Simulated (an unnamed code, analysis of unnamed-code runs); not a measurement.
**VSeO4 (P2_1/c): a line between two V sites for an added hole**

The cell holds 48 atoms: 8 V, 8 Se and 32 O. Its edges and angles: a = 7.749 Å, b = 9.866 Å, c = 8.021 Å, α = 90.0°, β = 99.4°, γ = 90.0°. It derives from VSeO4 (space group P2_1/c). Nearest the centre at fractional (0.243, 0.504, 0.196): O18 at 0.37 Å, V2 at 1.88 Å, V26 at 1.89 Å, O14 at 2.41 Å, O22 at 2.51 Å, O10 at 2.52 Å, O36 at 2.56 Å, O12 at 2.94 Å. The cell carries charge +1.

* method: plane-wave PAW DFT, PBEsol+U; relaxation of all atoms of a supercell at fixed charge in a uniform background (and 3 further levels or steps)
* program: the unnamed code and analysis of the unnamed code runs 0.2.0
* settings of one run: cutoff 420 eV, 1×1×1 k-mesh, smearing width 0.01 eV, sites (1, 25), host order antiferromagnetic in the unit cell, high spin, cell from the host's, relaxed in a run of its own, Hubbard terms V d U_eff 4.5 eV
* cost: 14 runs, 7.4 min in all on 4 threads of Arm Neoverse V1, shared host (the runs of this entry)
* notes: The cell carries charge +1 in a uniform background. The run is spin-polarised, with a total moment of -1.00 μB a cell (absolute 9.73). One k-point samples the zone, so gaps and level spacings can miss the band edges. A straight line need not be the lowest path, so the true barrier at this U can be lower, or higher if the ends can still break their symmetry. The magnetic order was assumed and need not be the ground state. The total moment is locked, so a carrier of the other spin direction was not tried. Keep in mind: sampling at the zone centre alone can move energies of charged and open-shell states by tenths of an eV or more in cells of this size; the images are only 7.7 Å apart; gap and trapping depend on the U chosen (V d 4.5 eV).
* barrier forward: 0.24 eV
* barrier backward: 0.24 eV
* distance of the two sites without the carrier: 3.87 Å
* carrier at the midpoint: on one site

On this line the hole must cross 0.24 eV to hop 3.87 Å; both ends have the same energy within 0.005 eV. At the midpoint the lowest state found keeps the carrier on one site.

[Hosts, paths, dates, database ids (printed as entryN), source tags and the programs' standing remarks are cut or masked in the printed files.]
